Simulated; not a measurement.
# The self-interstitial Cd_i (6-fold void) in CdSe (P6_3mc) at charge +2

One charge state (+2) of a self-interstitial in CdSe (P6_3mc), run in a cell of 72 host atoms with 1 Cd put in.

Calculated with an electronic-structure code; plane-wave PAW DFT, r2SCAN; relaxation and single points of a defect supercell at fixed charge in a uniform background.

## Step 1: Starting point

The cell holds 73 atoms: 37 Cd and 36 Se. Its edges and angles: a = 13.023 Å, b = 13.023 Å, c = 14.159 Å, α = 90.0°, β = 90.0°, γ = 120.0°. It derives from CdSe (space group P6_3mc). Nearest the centre at fractional (0.278, 0.722, 0.094): Cd73 at 0.00 Å, Cd18 at 2.54 Å, Se24 at 2.54 Å, Cd41 at 2.55 Å, Se43 at 2.55 Å, Se11 at 2.55 Å, Cd9 at 2.55 Å, Cd42 at 3.98 Å. The cell carries charge +2.

As a file:

```xyz
73
Lattice="13.0227 0.0000 0.0000 -6.5113 11.2780 0.0000 0.0000 0.0000 14.1593" Properties=species:S:1:pos:R:3 pbc="T T T"
Cd    0.0000    2.5062    0.0004
Cd    2.1704    1.2531    3.5402
Se    0.0000    2.5062    2.6615
Se    2.1704    1.2531    6.2014
Cd    0.0000    2.5062    7.0801
Cd    2.1704    1.2531   10.6199
Se    0.0000    2.5062    9.7412
Se    2.1704    1.2531   13.2810
Cd   -2.1704    6.2655    0.0004
Cd    0.0000    5.0124    3.5402
Se   -2.1704    6.2655    2.6615
Se    0.0000    5.0124    6.2014
Cd   -2.1704    6.2655    7.0801
Cd    0.0000    5.0124   10.6199
Se   -2.1704    6.2655    9.7412
Se    0.0000    5.0124   13.2810
Cd   -4.3409   10.0249    0.0004
Cd   -2.1704    8.7718    3.5402
Se   -4.3409   10.0249    2.6615
Se   -2.1704    8.7718    6.2014
Cd   -4.3409   10.0249    7.0801
Cd   -2.1704    8.7718   10.6199
Se   -4.3409   10.0249    9.7412
Se   -2.1704    8.7718   13.2810
Cd    4.3409    2.5062    0.0004
Cd    6.5113    1.2531    3.5402
Se    4.3409    2.5062    2.6615
Se    6.5113    1.2531    6.2014
Cd    4.3409    2.5062    7.0801
Cd    6.5113    1.2531   10.6199
Se    4.3409    2.5062    9.7412
Se    6.5113    1.2531   13.2810
Cd    2.1704    6.2655    0.0004
Cd    4.3409    5.0124    3.5402
Se    2.1704    6.2655    2.6615
Se    4.3409    5.0124    6.2014
Cd    2.1704    6.2655    7.0801
Cd    4.3409    5.0124   10.6199
Se    2.1704    6.2655    9.7412
Se    4.3409    5.0124   13.2810
Cd    0.0000   10.0249    0.0004
Cd    2.1704    8.7718    3.5402
Se    0.0000   10.0249    2.6615
Se    2.1704    8.7718    6.2014
Cd    0.0000   10.0249    7.0801
Cd    2.1704    8.7718   10.6199
Se    0.0000   10.0249    9.7412
Se    2.1704    8.7718   13.2810
Cd    8.6818    2.5062    0.0004
Cd   10.8522    1.2531    3.5402
Se    8.6818    2.5062    2.6615
Se   10.8522    1.2531    6.2014
Cd    8.6818    2.5062    7.0801
Cd   10.8522    1.2531   10.6199
Se    8.6818    2.5062    9.7412
Se   10.8522    1.2531   13.2810
Cd    6.5113    6.2655    0.0004
Cd    8.6818    5.0124    3.5402
Se    6.5113    6.2655    2.6615
Se    8.6818    5.0124    6.2014
Cd    6.5113    6.2655    7.0801
Cd    8.6818    5.0124   10.6199
Se    6.5113    6.2655    9.7412
Se    8.6818    5.0124   13.2810
Cd    4.3409   10.0249    0.0004
Cd    6.5113    8.7718    3.5402
Se    4.3409   10.0249    2.6615
Se    6.5113    8.7718    6.2014
Cd    4.3409   10.0249    7.0801
Cd    6.5113    8.7718   10.6199
Se    4.3409   10.0249    9.7412
Se    6.5113    8.7718   13.2810
Cd   -1.0773    8.1406    1.3310
```

Known beforehand: the electronic dielectric constant, (8.02, 8.02, 8.09), and the static one, (11.43, 11.43, 12.09), computed on the host (DFPT, PBEsol, on the r2SCAN cell), and a cell off the functional's own equilibrium shifts the ionic part.

The cell's shortest repeat is 13.0 Å.

## Step 2: Relaxation, r2SCAN

Each atom starts 0.05 Å or so off its site in a random direction: a symmetric start keeps its symmetry, and would miss off-centre moves and Jahn–Teller distortions. Forces are taken at one point at (¼, ¼, ¼). The cell holds 2 electrons fewer than the neutral one, with a uniform background that keeps it neutral on the whole.

qp2.relax/input.yaml

```yaml
crystal:
  lattice:
    - [4.34089859, 0.0, 0.0]
    - [-2.1704493, 3.75932846, 0.0]
    - [0.0, 0.0, 7.07966368]
  atoms:
    - { symbol: Cd, position: [0.33333333, 0.66666667, 5.722e-05] }
    - { symbol: Cd, position: [0.66666667, 0.33333333, 0.50005722] }
    - { symbol: Se, position: [0.33333333, 0.66666667, 0.37594278] }
    - { symbol: Se, position: [0.66666667, 0.33333333, 0.87594278] }
  supercell: [3, 3, 2]
  defects:
    - { interstitial: { symbol: Cd, position: [0.278183, 0.721817, 0.094] } }
total_charge: 2
basis:
  ecutwfc: 500
  xc_grid: 2
hamiltonian:
  xc: r2scan
  pseudopotentials: { kind: paw, paw: { folder: soft_1 } }
kpoints:
  mp_grid: { grid: [1, 1, 1], shift: [0.25, 0.25, 0.25] }
scf:
  occupations: { method: fixed }
  max_iter: 60
output:
  forces: true
  charged_corrections:
    epsilon: [8.02, 8.02, 8.09]
    static_epsilon: [11.43, 11.43, 12.09]
relax:
  f_tol: 0.02
  max_steps: 80
  random_displacement: { amplitude: 0.05, seed: 3711 }
checkpoint:
  write: "../qp2.relax.run"
  compress: false
  write_wavefunctions: true
  write_every: 100000
```

Command:

```sh
$ dft run input.yaml --threads 6 --pin off --max-ram 37683MiB --backend cuda --events-out ev --progress --plain --runs-dir out
```

Numbers of over 12 decimals in the logs are rounded to 6 here.

Output:

```text
[... repeated set-up lines and file paths are left out, and long positions are rounded to six places ...]
Engine: dft, x86_64-unknown-linux-gnu
Pseudopotentials: kind: paw
Pseudopotential: Cd, paw, valence charge 20, recommended cutoff 500 eV (meta_gga), soft_1/Cd.paw
Pseudopotential: Se, paw, valence charge 16, recommended cutoff 500 eV (meta_gga), soft_1/Se.paw
Functional definition: r2SCAN
  parameter k0 = 0.174
  parameter k1 = 0.065
  parameter a1 = 4.9479
  exchange = r2scan_x(k0 = k0, k1 = k1, a1 = a1)
  correlation = r2scan_c
device memory: the entry about to start is reckoned to put 11.1 GiB on a device that reports 59.7 GiB free
GPU FFT provider: cuFFT
GPU libraries: cuBLAS 13.8.2, cuFFT 12.4.0, cuSOLVER 12.3.4
Crystal: 73 atoms, lattice volume = 2079.577 Å³
Basis set: ecut = 500 eV, 52785 PW (Γ), exchange–correlation on 192×192×216 points (8 copies of the dense FFT grid, shifted against one another)
Bands: 789, of which v1, the nominal top of the filled ones, is band 657 counted from 1 (656 counted from 0)
Symmetry: 1 space group operations
k-points: 1
Non-local potential: Cd, projectors of the file, l = 0: 3, l = 1: 2, l = 2: 2, l = 3: 1
Non-local potential: Se, projectors of the file, l = 0: 2, l = 1: 2, l = 2: 3, l = 3: 1
PAW form: soft (Blöchl's): semilocal exchange-correlation on the pseudo side does not see the compensation charge
PAW frozen core: Cd, regenerated for the run's functional (the file was generated under x = pbe(κ = 0.804, μ = 0.219515), c = pbe(β = 0.066725))
PAW frozen core: Se, regenerated for the run's functional (the file was generated under x = pbe(κ = 0.804, μ = 0.219515), c = pbe(β = 0.066725))
PAW one-centre angular grid: Cd, 590 points (default); XC on 160 Gauss nodes
PAW one-centre angular grid: Se, 590 points (default); XC on 160 Gauss nodes
Initial density: superposition of atomic densities (chi_scale 0.1, normalization cell, long waves kept (reshape's long-wave potential 0.26 eV rms))
Initial wavefunctions: pseudopotential atomic-orbital guess
GPU buffer pool allocated for 995328 grid points (all kernels)
GPU transforms: local potential and band sums: pruned to the plane-wave sphere, on 96×96×108
Functional: x = r2scan, c = r2scan; τ floored in thin density (d = 2e-4 eV/Å³)
SCF iter   1: F=—  HF=-503222.577515 eV  |F-HF|=—  |Δ(HF+E_count)|=         —  Δρ=5.40e-2  dr2=5.76e1  dr2_τ=1.19e-1  ethr=3.10e-3  ⟨swp⟩=4.0  Hψ=2214  notcnv=0  defer=129
preconditioner: auto → Resta (q_TF=auto, 2.527 Å⁻¹)  ε∞=3.4  [insulator: Δε(μ)=1.093 eV  Ē_g=13.353 eV  n_scr=562 (ndim 8)  ℏωp=20.9 eV  f_vac=0.171  ε∞_Penn≈3.4]
SCF iter   2: F=—  HF=-503206.021847 eV  |F-HF|=—  |Δ(HF+E_count)|=    1.66e1  Δρ=1.94e-2  dr2=5.81e0  dr2_τ=6.02e-1  ethr=3.10e-3  ⟨swp⟩=3.0  Hψ=1179  notcnv=0  defer=129
SCF iter   3: F=—  HF=-503205.547540 eV  |F-HF|=—  |Δ(HF+E_count)|=   4.74e-1  Δρ=8.38e-3  dr2=1.00e0  dr2_τ=1.41e-2  ethr=4.42e-4  ⟨swp⟩=3.0  Hψ=1323  notcnv=0  defer=130
SCF iter   4: F=—  HF=-503205.602465 eV  |F-HF|=—  |Δ(HF+E_count)|=   5.49e-2  Δρ=1.18e-3  dr2=5.69e-2  dr2_τ=9.99e-4  ethr=7.65e-5  ⟨swp⟩=2.0  Hψ=1370  notcnv=0  defer=129
SCF iter   5: F=—  HF=-503205.610137 eV  |F-HF|=—  |Δ(HF+E_count)|=   7.67e-3  Δρ=6.14e-4  dr2=8.28e-3  dr2_τ=3.79e-4  ethr=4.33e-6  ⟨swp⟩=2.0  Hψ=1175  notcnv=0  defer=130
SCF iter   6: F=—  HF=-503205.630003 eV  |F-HF|=—  |Δ(HF+E_count)|=   1.99e-2  Δρ=2.06e-4  dr2=1.30e-3  dr2_τ=3.75e-5  ethr=6.30e-7  ⟨swp⟩=2.0  Hψ=1150  notcnv=0  defer=130
SCF iter   7: F=—  HF=-503205.630810 eV  |F-HF|=—  |Δ(HF+E_count)|=   8.07e-4  Δρ=4.76e-5  dr2=6.94e-5  dr2_τ=1.69e-6  ethr=9.91e-8  ⟨swp⟩=2.0  Hψ=1173  notcnv=0  defer=130
SCF iter   8: F=—  HF=-503205.630846 eV  |F-HF|=—  |Δ(HF+E_count)|=   3.57e-5  Δρ=1.82e-5  dr2=1.15e-5  dr2_τ=2.89e-7  ethr=7.61e-10  ⟨swp⟩=4.0  Hψ=2758  notcnv=0
SCF iter   9: F=-503205.630848 eV  HF=-503205.630848 eV  |F-HF|=8.78e-8  |Δ(HF+E_count)|=   1.62e-6  Δρ=4.96e-6  dr2=6.99e-7  dr2_τ=2.64e-8  ethr=7.61e-10  ⟨swp⟩=4.0  Hψ=2392  notcnv=0
SCF 1 converged in 9 iterations: F = -503205.630848 eV  dr2 = 6.99e-7
  greatest PAW one-centre occupation: 1.002 electrons in one spin orbital (limit 2), on the Cd atom at site 72 (counted from 0), in its partial waves of l = 0
relax step   1: F+E_penalty+E_count = -503205.63084774 eV  Δ(F+E_penalty+E_count) = +0.000e0 eV  max|allowed force component| = 2.649e0 eV/Å  Δτ_max = 0.0000 Å  (9 SCF iters, dr2 threshold 1.00e-5 eV, accepted)
[... the SCF cycles and remarks between the steps are left out from here to the last step ...]
relax step   2: F+E_penalty+E_count = -503207.79950071 eV  Δ(F+E_penalty+E_count) = -2.169e0 eV  max|allowed force component| = 7.412e-1 eV/Å  Δτ_max = 0.1966 Å  (6 SCF iters, dr2 threshold 1.00e-4 eV, accepted)
relax step   3: F+E_penalty+E_count = -503208.45598509 eV  Δ(F+E_penalty+E_count) = -6.565e-1 eV  max|allowed force component| = 2.559e-1 eV/Å  Δτ_max = 0.1943 Å  (7 SCF iters, dr2 threshold 3.43e-5 eV, accepted)
relax step   4: F+E_penalty+E_count = -503208.55271178 eV  Δ(F+E_penalty+E_count) = -9.673e-2 eV  max|allowed force component| = 2.532e-1 eV/Å  Δτ_max = 0.2000 Å  (7 SCF iters, dr2 threshold 5.13e-6 eV, accepted)
relax step   5: F+E_penalty+E_count = -503208.62508113 eV  Δ(F+E_penalty+E_count) = -7.237e-2 eV  max|allowed force component| = 2.390e-1 eV/Å  Δτ_max = 0.1901 Å  (7 SCF iters, dr2 threshold 7.64e-6 eV, accepted)
relax step   6: F+E_penalty+E_count = -503208.69779863 eV  Δ(F+E_penalty+E_count) = -7.272e-2 eV  max|allowed force component| = 1.870e-1 eV/Å  Δτ_max = 0.1950 Å  (6 SCF iters, dr2 threshold 5.09e-5 eV, accepted)
relax step   7: F+E_penalty+E_count = -503208.75879719 eV  Δ(F+E_penalty+E_count) = -6.100e-2 eV  max|allowed force component| = 1.137e-1 eV/Å  Δτ_max = 0.1957 Å  (6 SCF iters, dr2 threshold 2.14e-5 eV, accepted)
relax step   8: F+E_penalty+E_count = -503208.80425644 eV  Δ(F+E_penalty+E_count) = -4.546e-2 eV  max|allowed force component| = 3.427e-2 eV/Å  Δτ_max = 0.1804 Å  (8 SCF iters, dr2 threshold 4.79e-6 eV, accepted)
relax step   9: F+E_penalty+E_count = -503208.79141706 eV  Δ(F+E_penalty+E_count) = +1.284e-2 eV  max|allowed force component| = 1.253e-1 eV/Å  Δτ_max = 0.0787 Å  (9 SCF iters, rejected (line search))
relax step  10: F+E_penalty+E_count = -503208.80954100 eV  Δ(F+E_penalty+E_count) = -5.285e-3 eV  max|allowed force component| = 1.127e-2 eV/Å  Δτ_max = 0.0394 Å  (9 SCF iters, accepted)
relax step  11: F+E_penalty+E_count = -503208.81096095 eV  Δ(F+E_penalty+E_count) = -1.420e-3 eV  max|allowed force component| = 2.315e-2 eV/Å  Δτ_max = 0.0492 Å  (9 SCF iters, accepted)
SCF iter   1: F=—  HF=-503208.768552 eV  |F-HF|=—  |Δ(HF+E_count)|=         —  Δρ=3.61e-4  dr2=2.45e-3  dr2_τ=2.70e-2  ethr=1.70e-6  ⟨swp⟩=5.0  Hψ=1838  notcnv=0  defer=130
SCF iter   2: F=—  HF=-503208.781831 eV  |F-HF|=—  |Δ(HF+E_count)|=   1.33e-2  Δρ=1.50e-4  dr2=2.20e-4  dr2_τ=2.75e-5  ethr=1.86e-7  ⟨swp⟩=2.0  Hψ=1535  notcnv=0  defer=130
SCF iter   3: F=—  HF=-503208.781797 eV  |F-HF|=—  |Δ(HF+E_count)|=   3.40e-5  Δρ=5.91e-5  dr2=4.03e-5  dr2_τ=4.54e-6  ethr=1.68e-8  ⟨swp⟩=2.0  Hψ=1318  notcnv=0  defer=128
SCF iter   4: F=—  HF=-503208.811200 eV  |F-HF|=—  |Δ(HF+E_count)|=   2.94e-2  Δρ=2.06e-5  dr2=8.65e-6  dr2_τ=2.33e-7  ethr=3.07e-9  ⟨swp⟩=2.0  Hψ=1314  notcnv=0  defer=128
SCF iter   5: F=—  HF=-503208.811203 eV  |F-HF|=—  |Δ(HF+E_count)|=   3.51e-6  Δρ=6.43e-6  dr2=1.36e-6  dr2_τ=1.47e-8  ethr=6.58e-10  ⟨swp⟩=2.0  Hψ=1309  notcnv=0  defer=128
SCF iter   6: F=—  HF=-503208.811203 eV  |F-HF|=—  |Δ(HF+E_count)|=   2.28e-7  Δρ=3.28e-6  dr2=2.81e-7  dr2_τ=1.52e-9  ethr=1.04e-10  ⟨swp⟩=2.0  Hψ=1300  notcnv=0  defer=128
SCF iter   7: F=-503208.811203 eV  HF=-503208.811203 eV  |F-HF|=7.86e-9  |Δ(HF+E_count)|=   9.84e-9  Δρ=1.26e-6  dr2=3.58e-8  dr2_τ=5.89e-10  ethr=7.61e-12  ⟨swp⟩=4.0  Hψ=2151  notcnv=0
SCF 12 converged in 7 iterations: F = -503208.811203 eV  dr2 = 3.58e-8
relax step  12: F+E_penalty+E_count = -503208.81120317 eV  Δ(F+E_penalty+E_count) = -2.422e-4 eV  max|allowed force component| = 1.035e-2 eV/Å  Δτ_max = 0.0075 Å  (7 SCF iters, accepted)
NSCF: frozen V_eff on 1 k-points
the band table was solved once a step of the walk had ended and its energy, with any forces and stress, was formed, with the checks that follow a solve (3090 applications of the Hamiltonian). They found nothing against the state; [...]
iter 1 solved again at ethr=2.74e-12 eV; its pass at ethr=3.10e-3 eV (dr2=3.60e-8 eV) is discarded
SCF iter   1: F=—  HF=-503208.811203 eV  |F-HF|=—  |Δ(HF+E_count)|=         —  Δρ=1.26e-6  dr2=3.58e-8  dr2_τ=5.88e-10  ethr=2.74e-12  ⟨swp⟩=2.0  Hψ=2848  notcnv=0
SCF iter   2: F=-503208.811203 eV  HF=-503208.811203 eV  |F-HF|=4.66e-10  |Δ(HF+E_count)|=   2.39e-9  Δρ=7.20e-7  dr2=1.33e-8  dr2_τ=4.32e-10  ethr=2.72e-12  ⟨swp⟩=3.0  Hψ=1940  notcnv=0
SCF 13 converged in 2 iterations: F = -503208.811203 eV  dr2 = 1.33e-8
NSCF: frozen V_eff on 1 k-points
the band table was solved once a step of the walk had ended and its energy, with any forces and stress, was formed, with the checks that follow a solve (2393 applications of the Hamiltonian). They found nothing against the state; [...]
SCF converged after 2 iterations
Free energy (F): -503208.811203 eV
Harris-Foulkes:  -503208.811203 eV  (|F-HF|=4.66e-10)
Internal energy: -503208.811203 eV  (E = F + TS)
E sigma→0 (E₀):  -503208.811203 eV
Fermi energy:    6.624795 eV
--- Per-component energies (eV) ---
  E_band       = -34385.181003
  E_kinetic    = 20274.250117
  E_local      = -244411.566253  (includes V_loc(G=0)·N_el)
  E_nonlocal   = -8249.247541
  E_hartree    = 118712.006056
  E_xc         = -8386.244806
  E_vxc        = -11482.695119  (∫ρ·V_xc dr)
  E_paw        = -229620.534274  (= ΣΔE_a)
  E_vpaw       = -28662.089694  (= ΣTr[D̂ρ^β])
  E_aug_tail   = 0.000197  (compensation charges beyond the density's cutoff)
  E_vtau       = 722.154617  (kinetic-family band-sum trace: ∫τ·v_τ [+ j·A + Jᵃ·Aᵃ] dr)
  E_ewald      = -151443.047045
  E_core_change = -84.427656  (= ΣΔE_core)
  E_smearing   = -0.000000  (= −TS)
  E_closure    = -0.000000  (closes the sum)
  E_deformation_potential = 25.468406  (in the stress; not in F)
  Σ components = -503208.811203   (vs F -503208.811203, Δ=0.00e0)
--- Forces (eV/Å), atoms counted from 1 ---
  atom   1  Cd     0.00002510     0.00051707    -0.00021850
  atom   2  Cd     0.00186588    -0.00007612    -0.00149966
  [... 6 atoms left out ...]
  atom   9  Cd    -0.00221082     0.00380676    -0.00357694
  [... 1 atom left out ...]
  atom  11  Se    -0.00149878     0.00057501     0.00226476
  [... 4 atoms left out ...]
  atom  16  Se     0.00282585    -0.00895555    -0.00006152
  [... 1 atom left out ...]
  atom  18  Cd    -0.00372478     0.00252131     0.00140454
  [... 5 atoms left out ...]
  atom  24  Se    -0.00390998     0.00236776     0.00623521
  [... 16 atoms left out ...]
  atom  41  Cd    -0.00431306    -0.00027019    -0.00318611
  atom  42  Cd     0.00295529     0.00085046    -0.00073368
  atom  43  Se    -0.00130475     0.00120042     0.00128067
  [... 4 atoms left out ...]
  atom  48  Se     0.00863136     0.00207570    -0.00024793
  [... 24 atoms left out ...]
  atom  73  Cd     0.00409849    -0.00152751    -0.00434791
  max |Σ_I F_I| component: 2.90e-3 eV/Å
--- Charged-cell corrections in eV (Makov–Payne, q = +2.000 e, ε = [11.430, 11.430, 12.090]) ---
  F (periodic)     = -503208.811203  (uncorrected; the corrections below are reported, never added to it)
  E_corr1          = +0.551102  (monopole, q²α_M/2ε̄L, of the cell on which ε is isotropic)
  F Makov-Payne    = -503208.260101  (F + E_corr1; no measured alignment; for a localised charge, not one spread in a band: unchecked)
  no potential alignment in this run, which stands beside a crystal: run the host's input off dft write-host-input, and read the two finished runs by dft place-levels (neither reads a slab, a wire or a sheet, whose cell leaves a vacuum)
--- Band table (eV) ---
  k-point 0: bands = ["-98.5876", "-97.8837", "-97.8649", "-97.8631", [... 781 left out ...] "15.2448", "15.2581", "15.3007", "15.3349"]
--- Relaxed structure (12 steps of the walk, 11 accepted, 0 SCFs on fresh bases) ---
  F+E_penalty+E_count = -503208.81120317 eV   max|allowed force component| = 1.035e-2 eV/Å
  atoms:
    - { symbol: Cd, position: [0.109967, 0.224194, -0.000201] }
    - { symbol: Cd, position: [0.219532, 0.110231, 0.253233] }
    [... 6 atoms left out ...]
    - { symbol: Cd, position: [0.089925, 0.548713, -0.009697] }
    [... 1 atom left out ...]
    - { symbol: Se, position: [0.118331, 0.559791, 0.184946] }
    [... 4 atoms left out ...]
    - { symbol: Se, position: [0.224059, 0.451815, 0.942944] }
    [... 1 atom left out ...]
    - { symbol: Cd, position: [0.217064, 0.783122, 0.258204] }
    [... 5 atoms left out ...]
    - { symbol: Se, position: [0.222752, 0.777352, 0.941502] }
    [... 16 atoms left out ...]
    - { symbol: Cd, position: [0.451370, 0.910267, -0.009588] }
    - { symbol: Cd, position: [0.565115, 0.782044, 0.258489] }
    - { symbol: Se, position: [0.440474, 0.882014, 0.185054] }
    [... 4 atoms left out ...]
    - { symbol: Se, position: [0.547963, 0.775729, 0.943111] }
    [... 24 atoms left out ...]
    - { symbol: Cd, position: [0.333937, 0.666433, 0.089818] }
```

Run time: 51 s. Hardware: 1 × NVIDIA H100 80GB HBM3 with 6 threads of AMD EPYC 7R13 (Zen 3), shared host; peak memory 4.1 GiB.

Relaxation path:

```
step  energy less that of the first step (eV)  largest force component (eV/Å)
   1                                   0.0000                          2.6491
   2                                  -2.1687                          0.7412
   3                                  -2.8251                          0.2559
   4                                  -2.9219                          0.2532
   5                                  -2.9942                          0.2390
   6                                  -3.0670                          0.1870
   7                                  -3.1279                          0.1137
   8                                  -3.1734                          0.0343
   9                                  -3.1606                          0.1253
  10                                  -3.1787                          0.0113
  11                                  -3.1801                          0.0232
  12                                  -3.1804                          0.0104
```

Relaxation step 9 was tried and not accepted.

The atoms that moved most (Å, from the sites as typed, ahead of the random displacement):

```
atom      dx      dy      dz  length
Cd73   1.087  -0.625  -0.057   1.255
Cd41  -0.049   0.240  -0.134   0.280
 Cd9  -0.231  -0.078  -0.136   0.279
Cd33   0.187  -0.111  -0.133   0.255
Cd18  -0.102   0.060   0.118   0.167
Se32  -0.013   0.146  -0.074   0.164
Se64  -0.133  -0.062  -0.073   0.164
Cd42   0.097   0.047   0.122   0.163
```

The largest force component ends at 0.0104 eV/Å, within the tolerance of 0.02 eV/Å. The energy fell by 3.18 eV, counted from the randomly displaced start.

Neighbours of Cd73 at the end:

```
atom  distance (Å)
Se11         2.780
Se43         2.780
Se35         2.784
Cd33         3.056
Cd41         3.090
 Cd9         3.092
Se48         3.185
Se16         3.191
```

(Part 1 of 2 ends here.)

[Logs are printed without paths, hosts, clocks, repeated set-up lines and the standing remarks that a program may print on its own settings, such as how far it seeks lower states.]

[Hosts, paths, dates, database ids (printed as entryN), source tags and the programs' standing remarks are cut or masked in the printed files.]

[A defect's name tells the site on which it was built; relaxed atoms can leave that site.]

[For some hosts the program warned that the k-mesh of the response run may be too coarse for force constants and the static dielectric constant; such warnings are not shown here.]
